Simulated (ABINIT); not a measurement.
An input for ABINIT 10.8.3 (ZrSe2 (P-3m1)):

```
acell 3*1.0 Angstrom
rprim 
  3.765999999623 0.000000000087 0.000000000000
  -1.882999999887 3.261451670282 0.000000000000
  0.000000000000 0.000000000000 6.150000000000
ntypat 2
znucl 40 34
natom 3
typat 1 2 2
xred 
  -0.000000000000 -0.000000000000 0.000000000000
  0.666666666667 0.333333333333 0.741954167904
  0.333333333333 0.666666666667 0.258045832096
pp_dirpath "pseudos"
pseudos "Zr.upf, Se.upf"
ecut 39
ngkpt 3 3 2
nshiftk 1
shiftk 0 0 0
kptopt 1
chksymbreak 0
istwfk *1
occopt 1
irdwfk 1
optdriver 3
nband 219
ecuteps 6
inclvkb 2
awtr 1
symchi 1
irdqps 1
gwcalctyp 10
nqptdm 5
qptdm 
  0.3333333333 0.0000000000 0.0000000000
  0.3333333333 0.3333333333 0.0000000000
  0.0000000000 0.0000000000 0.5000000000
  0.3333333333 0.0000000000 0.5000000000
  0.3333333333 0.3333333333 0.5000000000
indata_prefix "in"
outdata_prefix "out"
tmpdata_prefix "tmp"
```

```sh
OMP_NUM_THREADS=1 mpirun -n 8 abinit run.abi > log; mrgscr < mrgscr.stdin
```

How long will it take on 8 MPI ranks of Arm Neoverse V1, shared host, and how much memory?

It took 26 s; on shared hardware allow 13 s to 53 s. Peak host memory was 1.7 GiB.

[Paths, hosts, dates, memory and timing lines, banners, echoed tables and standing remarks are left out of the program output.]

[Logs are printed without paths, hosts, clocks, repeated set-up lines and the standing remarks that a program may print on its own settings, such as how far it seeks lower states.]

[Runs of the session that timed out or met a known fault of the program may be left out.]

[Hosts, paths, dates, database ids (printed as entryN), source tags and the programs' standing remarks are cut or masked in the printed files.]

[G0W0 gaps are taken among the corrected bands and points alone; a level outside them can change the order at an edge.]

[Where the unnamed code stands beside ABINIT at settings called matched, ABINIT's density can come from a denser mesh and the files from another edition; pairs whose starting gaps differed by over 0.03 eV were left out, so agreement reads better than it is.]
